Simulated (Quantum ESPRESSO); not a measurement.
# The valence band of RbClO3 as photoemission sees it, part 10 of 14

Wanted: projected DOS of RbClO3, weighted into photoemission and X-ray emission spectra, at several levels of theory.

Quantum ESPRESSO 7.5; DFT, PBEsol, plane waves, ultrasoft GBRV pseudopotentials, scalar-relativistic (the session's first sound run).

So far. Step 6 (With spin–orbit coupling: self-consistent run): The run ends at a pressure of 2.12 GPa, with forces up to 1.1 eV/Å. Step 10 (A coarser DOS mesh: self-consistent run): The run ends at a pressure of 3.01 GPa, with forces up to 1.4 eV/Å.

## (11) A coarser DOS mesh: levels for the DOS

The levels for the density of states are solved on the fixed potential, without another SCF cycle.

nscf.in reads:

```
&control
  calculation = 'nscf'
  prefix = 'pes'
  outdir = './tmp'
  pseudo_dir = './pp'
  verbosity = 'high'
/
&system
  ibrav = 0
  nat = 5
  ntyp = 3
  ecutwfc = 40.0
  ecutrho = 200.0
  occupations = 'smearing'
  nbnd = 31
  smearing = 'fd'
  degauss = 0.00147
/
&electrons
  conv_thr = 3e-08
  mixing_beta = 0.5
  electron_maxstep = 120
  diago_full_acc = .true.
/
ATOMIC_SPECIES
Rb 85.4678 rb_pbesol_v1.uspp.F.UPF
Cl 35.4500 cl_pbesol_v1.4.uspp.F.UPF
O 15.9990 o_pbesol_v1.2.uspp.F.UPF
CELL_PARAMETERS angstrom
 3.046000000 1.758608920 2.724333333
 -3.046000000 1.758608920 2.724333333
 0.000000000 -3.517217840 2.724333333
ATOMIC_POSITIONS crystal
Rb 0.000000000 0.000000000 0.000000000
Cl 0.466800000 0.466800000 0.466800000
O 0.138900000 0.527700000 0.527700000
O 0.527700000 0.527700000 0.138900000
O 0.527700000 0.138900000 0.527700000
K_POINTS automatic
4 4 4 0 0 0
```

Launch:

```
OMP_NUM_THREADS=1 mpirun -n 4 pw.x -nk 4 -in nscf.in > nscf.out
```

Log:

```text
[banner, memory and clock lines left out]
Program PWSCF v.7.5 starts

          URL

     Atomic positions and unit cell read from directory:
     ./tmp/pes.save/

     Message from routine setup:
     using ibrav=0 with symmetry is DISCOURAGED, use correct ibrav instead

     G-vector sticks info

     bravais-lattice index     =            0
     lattice parameter (alat)  =       8.4072  a.u.
     unit-cell volume          =     590.8909 (a.u.)^3
     number of atoms/cell      =            5
     number of atomic types    =            3
     number of electrons       =        34.00
     number of Kohn-Sham states=           31
     kinetic-energy cutoff     =      40.0000  Ry
     charge density cutoff     =     200.0000  Ry
     Exchange-correlation= SLA  PW   PSX  PSC
                           (   1   4  10   8   0   0   0)

     celldm(1)=   8.407224  celldm(2)=   0.000000  celldm(3)=   0.000000
     celldm(4)=   0.000000  celldm(5)=   0.000000  celldm(6)=   0.000000

     crystal axes: (cart. coord. in units of alat)
               a(1) = (   0.684662   0.395290   0.612360 )
               a(2) = (  -0.684662   0.395290   0.612360 )
               a(3) = (   0.000000  -0.790579   0.612360 )

     reciprocal axes: (cart. coord. in units 2 pi/alat)
               b(1) = (  0.730288  0.421632  0.544343 )
               b(2) = ( -0.730288  0.421632  0.544343 )
               b(3) = (  0.000000 -0.843263  0.544343 )

     PseudoPot. # 1 for Rb read from file:
     ./pp/rb_pbesol_v1.uspp.F.UPF
     Pseudo is Ultrasoft + core correction, Zval =  9.0
     Generated by new atomic code, or converted to UPF format
     Using radial grid of  881 points,  6 beta functions with:
                l(1) =   0
                l(2) =   0
                l(3) =   1
                l(4) =   1
                l(5) =   2
                l(6) =   2
     Q(r) pseudized with  8 coefficients,  rinner =    1.900   1.900   1.900
                                                       1.900   1.900

     PseudoPot. # 2 for Cl read from file:
     ./pp/cl_pbesol_v1.4.uspp.F.UPF
     Pseudo is Ultrasoft + core correction, Zval =  7.0
     Generated by new atomic code, or converted to UPF format
     Using radial grid of  909 points,  6 beta functions with:
                l(1) =   0
                l(2) =   0
                l(3) =   1
                l(4) =   1
                l(5) =   2
                l(6) =   2
     Q(r) pseudized with  8 coefficients,  rinner =    1.300   1.300   1.300
                                                       1.300   1.300

     PseudoPot. # 3 for O  read from file:
     ./pp/o_pbesol_v1.2.uspp.F.UPF
     Pseudo is Ultrasoft + core correction, Zval =  6.0
     Generated by new atomic code, or converted to UPF format
     Using radial grid of  737 points,  5 beta functions with:
                l(1) =   0
                l(2) =   0
                l(3) =   1
                l(4) =   1
                l(5) =   2
     Q(r) pseudized with  8 coefficients,  rinner =    0.900   0.900   0.900
                                                       0.900   0.900

     atomic species   valence    mass     pseudopotential
     Rb                9.00    85.46780     Rb( 1.00)
     Cl                7.00    35.45000     Cl( 1.00)
     O                 6.00    15.99900     O ( 1.00)

      6 Sym. Ops. (no inversion) found

                                    s                        frac. trans.

      isym =  1     identity

 cryst.   s( 1) = (     1          0          0      )
                  (     0          1          0      )
                  (     0          0          1      )

 cart.    s( 1) = (  1.0000000 -0.0000000  0.0000000 )
                  ( -0.0000000  1.0000000 -0.0000000 )
                  ( -0.0000000 -0.0000000  1.0000000 )

      isym =  2     120 deg rotation - cryst. axis [0,0,1]

 cryst.   s( 2) = (     0          1          0      )
                  (     0          0          1      )
                  (     1          0          0      )

 cart.    s( 2) = ( -0.5000000 -0.8660254  0.0000000 )
                  (  0.8660254 -0.5000000 -0.0000000 )
                  (  0.0000000  0.0000000  1.0000000 )

      isym =  3     120 deg rotation - cryst. axis [0,0,-1]

 cryst.   s( 3) = (     0          0          1      )
                  (     1          0          0      )
                  (     0          1          0      )

 cart.    s( 3) = ( -0.5000000  0.8660254  0.0000000 )
                  ( -0.8660254 -0.5000000 -0.0000000 )
                  (  0.0000000  0.0000000  1.0000000 )

      isym =  4     inv. 180 deg rotation - cart. axis [1,0,0]

 cryst.   s( 4) = (     0          1          0      )
                  (     1          0          0      )
                  (     0          0          1      )

 cart.    s( 4) = ( -1.0000000 -0.0000000  0.0000000 )
                  (  0.0000000  1.0000000 -0.0000000 )
                  (  0.0000000 -0.0000000  1.0000000 )

      isym =  5     inv. 180 deg rotation - cryst. axis [0,1,0]

 cryst.   s( 5) = (     1          0          0      )
                  (     0          0          1      )
                  (     0          1          0      )

 cart.    s( 5) = (  0.5000000  0.8660254  0.0000000 )
                  (  0.8660254 -0.5000000 -0.0000000 )
                  ( -0.0000000  0.0000000  1.0000000 )

      isym =  6     inv. 180 deg rotation - cryst. axis [1,1,0]

 cryst.   s( 6) = (     0          0          1      )
                  (     0          1          0      )
                  (     1          0          0      )

 cart.    s( 6) = (  0.5000000 -0.8660254  0.0000000 )
                  ( -0.8660254 -0.5000000 -0.0000000 )
                  (  0.0000000  0.0000000  1.0000000 )

   Cartesian axes

     site n.     atom                  positions (alat units)
         1        Rb     tau(   1) = (   0.0000000   0.0000000   0.0000000  )
         2        Cl     tau(   2) = (  -0.0000000  -0.0000000   0.8575483  )
         3        O      tau(   3) = (  -0.2661965  -0.1536886   0.7313410  )
         4        O      tau(   4) = (  -0.0000000   0.3073773   0.7313410  )
         5        O      tau(   5) = (   0.2661965  -0.1536886   0.7313410  )

   Crystallographic axes

     site n.     atom                  positions (cryst. coord.)
         1        Rb     tau(   1) = (  0.0000000  0.0000000  0.0000000  )
         2        Cl     tau(   2) = (  0.4668000  0.4668000  0.4668000  )
         3        O      tau(   3) = (  0.1389000  0.5277000  0.5277000  )
         4        O      tau(   4) = (  0.5277000  0.5277000  0.1389000  )
[...]
k(   13) = (  -0.0000000   0.0000000  -0.8165138), wk =   0.0312500

                       cryst. coord.
        k(    1) = (   0.0000000   0.0000000   0.0000000), wk =   0.0312500
        k(    2) = (   0.0000000   0.0000000   0.2500000), wk =   0.1875000
        k(    3) = (  -0.0000000  -0.0000000  -0.5000000), wk =   0.0937500
        k(    4) = (   0.0000000   0.2500000   0.2500000), wk =   0.1875000
        k(    5) = (  -0.0000000   0.2500000  -0.5000000), wk =   0.3750000
        k(    6) = (  -0.0000000   0.2500000  -0.2500000), wk =   0.1875000
        k(    7) = (  -0.0000000  -0.5000000  -0.5000000), wk =   0.0937500
        k(    8) = (   0.2500000   0.2500000   0.2500000), wk =   0.0625000
        k(    9) = (   0.2500000   0.2500000  -0.5000000), wk =   0.1875000
        k(   10) = (   0.2500000   0.2500000  -0.2500000), wk =   0.1875000
        k(   11) = (   0.2500000  -0.5000000  -0.5000000), wk =   0.1875000
        k(   12) = (   0.2500000  -0.5000000  -0.2500000), wk =   0.1875000
        k(   13) = (  -0.5000000  -0.5000000  -0.5000000), wk =   0.0312500

     Dense  grid:    28145 G-vectors     FFT dimensions: (  40,  40,  40)

     Smooth grid:    20229 G-vectors     FFT dimensions: (  36,  36,  36)

     Dynamical RAM for                 wfc:       1.19 MB

     Dynamical RAM for     wfc (w. buffer):       1.19 MB

     Dynamical RAM for           str. fact:       1.29 MB

     Dynamical RAM for           local pot:       0.00 MB

     Dynamical RAM for          nlocal pot:       2.89 MB

     Dynamical RAM for                qrad:       3.41 MB

     Dynamical RAM for          rho,v,vnew:       2.75 MB

     Dynamical RAM for           G-vectors:       1.76 MB

     Dynamical RAM for          h,s,v(r/c):       0.18 MB

     Dynamical RAM for          <psi|beta>:       0.04 MB

     Dynamical RAM for                 psi:       2.39 MB

     Dynamical RAM for                hpsi:       2.39 MB

     Dynamical RAM for                spsi:       2.39 MB

     Dynamical RAM for      wfcinit/wfcrot:       2.41 MB

     Dynamical RAM for           addusdens:      20.61 MB

     Check: negative core charge=   -0.000002

     The potential is recalculated from file :
     ./tmp/pes.save/charge-density

     negative rho (up, down):  7.588E-02 0.000E+00
     Starting wfcs are   26 randomized atomic wfcs +    5 random wfcs

     Band Structure Calculation
     Davidson diagonalization with overlap

     Computing kpt #:     1  of     4 on this pool

     Computing kpt #:     2  of     4 on this pool

     Computing kpt #:     3  of     4 on this pool

     Computing kpt #:     4  of     4 on this pool

     ethr =  8.82E-11,  avg # of iterations = 48.5

     End of band structure calculation

          k = 0.0000 0.0000 0.0000 (  2567 PWs)   bands (ev):

   -21.5567 -21.0445 -16.0864 -16.0864  -7.1543  -5.2761  -5.2236  -5.2236
    -4.0007  -3.7408  -3.7408   0.5151   0.5151   1.5359   1.5359   2.5133
     2.5134   9.0464  10.4589  10.4589  10.8704  10.8704  11.1001  13.5226
    13.5226  13.8356  15.7231  16.1063  16.1063  18.2568  18.2568

     occupation numbers
     1.0000   1.0000   1.0000   1.0000   1.0000   1.0000   1.0000   1.0000
     1.0000   1.0000   1.0000   1.0000   1.0000   1.0000   1.0000   1.0000
     1.0000   0.0000   0.0000   0.0000   0.0000   0.0000   0.0000   0.0000
     0.0000   0.0000   0.0000   0.0000   0.0000   0.0000   0.0000

          k = 0.0000-0.2108 0.1361 (  2529 PWs)   bands (ev):

   -21.5159 -21.0710 -16.1216 -16.0836  -7.2850  -5.3530  -5.2112  -5.1798
    -3.9790  -3.7325  -3.4339   0.3709   0.4472   1.4462   1.4795   2.4862
     2.6484   9.5286  10.0201  10.4005  11.1064  11.1646  11.5408  13.0990
    13.5150  13.7753  15.2356  16.4034  16.5865  17.8911  18.3451

     occupation numbers
     1.0000   1.0000   1.0000   1.0000   1.0000   1.0000   1.0000   1.0000
     1.0000   1.0000   1.0000   1.0000   1.0000   1.0000   1.0000   1.0000
     1.0000   0.0000   0.0000   0.0000   0.0000   0.0000   0.0000   0.0000
     0.0000   0.0000   0.0000   0.0000   0.0000   0.0000   0.0000

          k =-0.0000 0.4216-0.2722 (  2544 PWs)   bands (ev):

   -21.4684 -21.1043 -16.1568 -16.0808  -7.4029  -5.3722  -5.1989  -5.1893
    -3.9461  -3.7240  -3.1502   0.1995   0.3852   1.4229   1.4574   2.4523
     2.7242   9.2298  10.3808  10.7036  10.9671  11.4607  12.2099  13.0669
    13.4909  13.5053  14.8777  16.4105  17.1553  17.2714  18.1498

     occupation numbers
     1.0000   1.0000   1.0000   1.0000   1.0000   1.0000   1.0000   1.0000
[...]
0.0000   0.0000   0.0000   0.0000   0.0000   0.0000   0.0000

          k =-0.1826-0.1054 0.2722 (  2533 PWs)   bands (ev):

[...]
13.4507  13.5872  15.2741  16.1897  16.7764  18.6412  18.7510

     occupation numbers
[...]
0.0000   0.0000   0.0000   0.0000   0.0000   0.0000   0.0000

          k =-0.1826 0.5270-0.1361 (  2521 PWs)   bands (ev):

[...]
13.5223  13.8376  14.9038  16.0897  17.1893  17.5713  18.3107

     occupation numbers
[...]
0.0000   0.0000   0.0000   0.0000   0.0000   0.0000   0.0000

          k =-0.1826 0.3162 0.0000 (  2536 PWs)   bands (ev):

[...]
13.3269  13.9298  15.4972  16.3010  16.9480  17.5497  18.6219

     occupation numbers
[...]
0.0000   0.0000   0.0000   0.0000   0.0000   0.0000   0.0000

          k = 0.3651 0.2108-0.5443 (  2512 PWs)   bands (ev):

[...]
13.7447  13.9430  14.5798  15.0799  16.6551  17.9577  18.2993

     occupation numbers
[...]
0.0000   0.0000   0.0000   0.0000   0.0000   0.0000   0.0000

          k = 0.0000 0.0000 0.4083 (  2530 PWs)   bands (ev):

[...]
13.5388  13.5388  15.7440  16.5096  16.5096  18.4691  18.9129

     occupation numbers
[...]
0.0000   0.0000   0.0000   0.0000   0.0000   0.0000   0.0000

          k =-0.0000 0.6324 0.0000 (  2528 PWs)   bands (ev):

[...]
13.2758  13.7891  14.9094  16.5019  16.9671  17.3063  18.1202

     occupation numbers
[...]
0.0000   0.0000   0.0000   0.0000   0.0000   0.0000   0.0000

          k =-0.0000 0.4216 0.1361 (  2527 PWs)   bands (ev):

[...]
13.3358  13.3688  15.1920  16.7301  16.8206  17.6311  18.4901

     occupation numbers
[...]
0.0000   0.0000   0.0000   0.0000   0.0000   0.0000   0.0000

          k = 0.5477 0.3162-0.4083 (  2510 PWs)   bands (ev):

[...]
13.7148  14.4650  14.8116  15.0791  15.8404  17.5670  18.3644

     occupation numbers
[...]
0.0000   0.0000   0.0000   0.0000   0.0000   0.0000   0.0000

          k = 0.5477 0.1054-0.2722 (  2520 PWs)   bands (ev):

[...]
13.6867  14.1393  14.8818  15.2863  17.2188  17.4861  18.4656

     occupation numbers
[...]
1.0000   1.0000   1.0000   1.0000   1.0000   1.0000   1.0000   1.0000
     1.0000   0.0000   0.0000   0.0000   0.0000   0.0000   0.0000   0.0000
     0.0000   0.0000   0.0000   0.0000   0.0000   0.0000   0.0000

          k =-0.0000 0.0000-0.8165 (  2494 PWs)   bands (ev):

   -21.4126 -21.0852 -16.1811 -16.1811  -7.8285  -5.5062  -5.4318  -5.4318
    -3.3792  -3.1062  -3.1062   0.1087   0.1087   1.8004   1.8004   2.8023
     3.1307   8.5006   8.5006   9.5593  12.7025  12.7533  12.9960  12.9960
    14.6451  14.7759  14.7759  15.0653  15.0653  15.6291  18.5084

     occupation numbers
     1.0000   1.0000   1.0000   1.0000   1.0000   1.0000   1.0000   1.0000
     1.0000   1.0000   1.0000   1.0000   1.0000   1.0000   1.0000   1.0000
     1.0000   0.0000   0.0000   0.0000   0.0000   0.0000   0.0000   0.0000
     0.0000   0.0000   0.0000   0.0000   0.0000   0.0000   0.0000

     the Fermi energy is     3.7868 ev
     (compare with:     3.8984 eV, computed in scf)

     XML data file, pseudopotentials, collected wavefunctions

                                        0.00s GPU  (     225 calls)
```

Wall time 4.7 s (4 MPI ranks of AMD EPYC 9R14 (Zen 4), shared host); 18 s of CPU time.

Numbers from this step:

```yaml
fermi_energy: 3.787 eV
```

(Continued in part 11 of 14.)

[Logs are printed without paths, hosts, clocks, repeated set-up lines and the standing remarks that a program may print on its own settings, such as how far it seeks lower states.]

[Hosts, paths, dates, database ids (printed as entryN), source tags and the programs' standing remarks are cut or masked in the printed files.]

[Maps of the electrostatic potential energy from the unnamed code leave out the sawtooth potential of an applied field or a dipole correction, so their vacuum need not be flat; work functions include it.]

[Peak lists hold at most the 14 tallest peaks of each spectrum; further lines can be left out.]
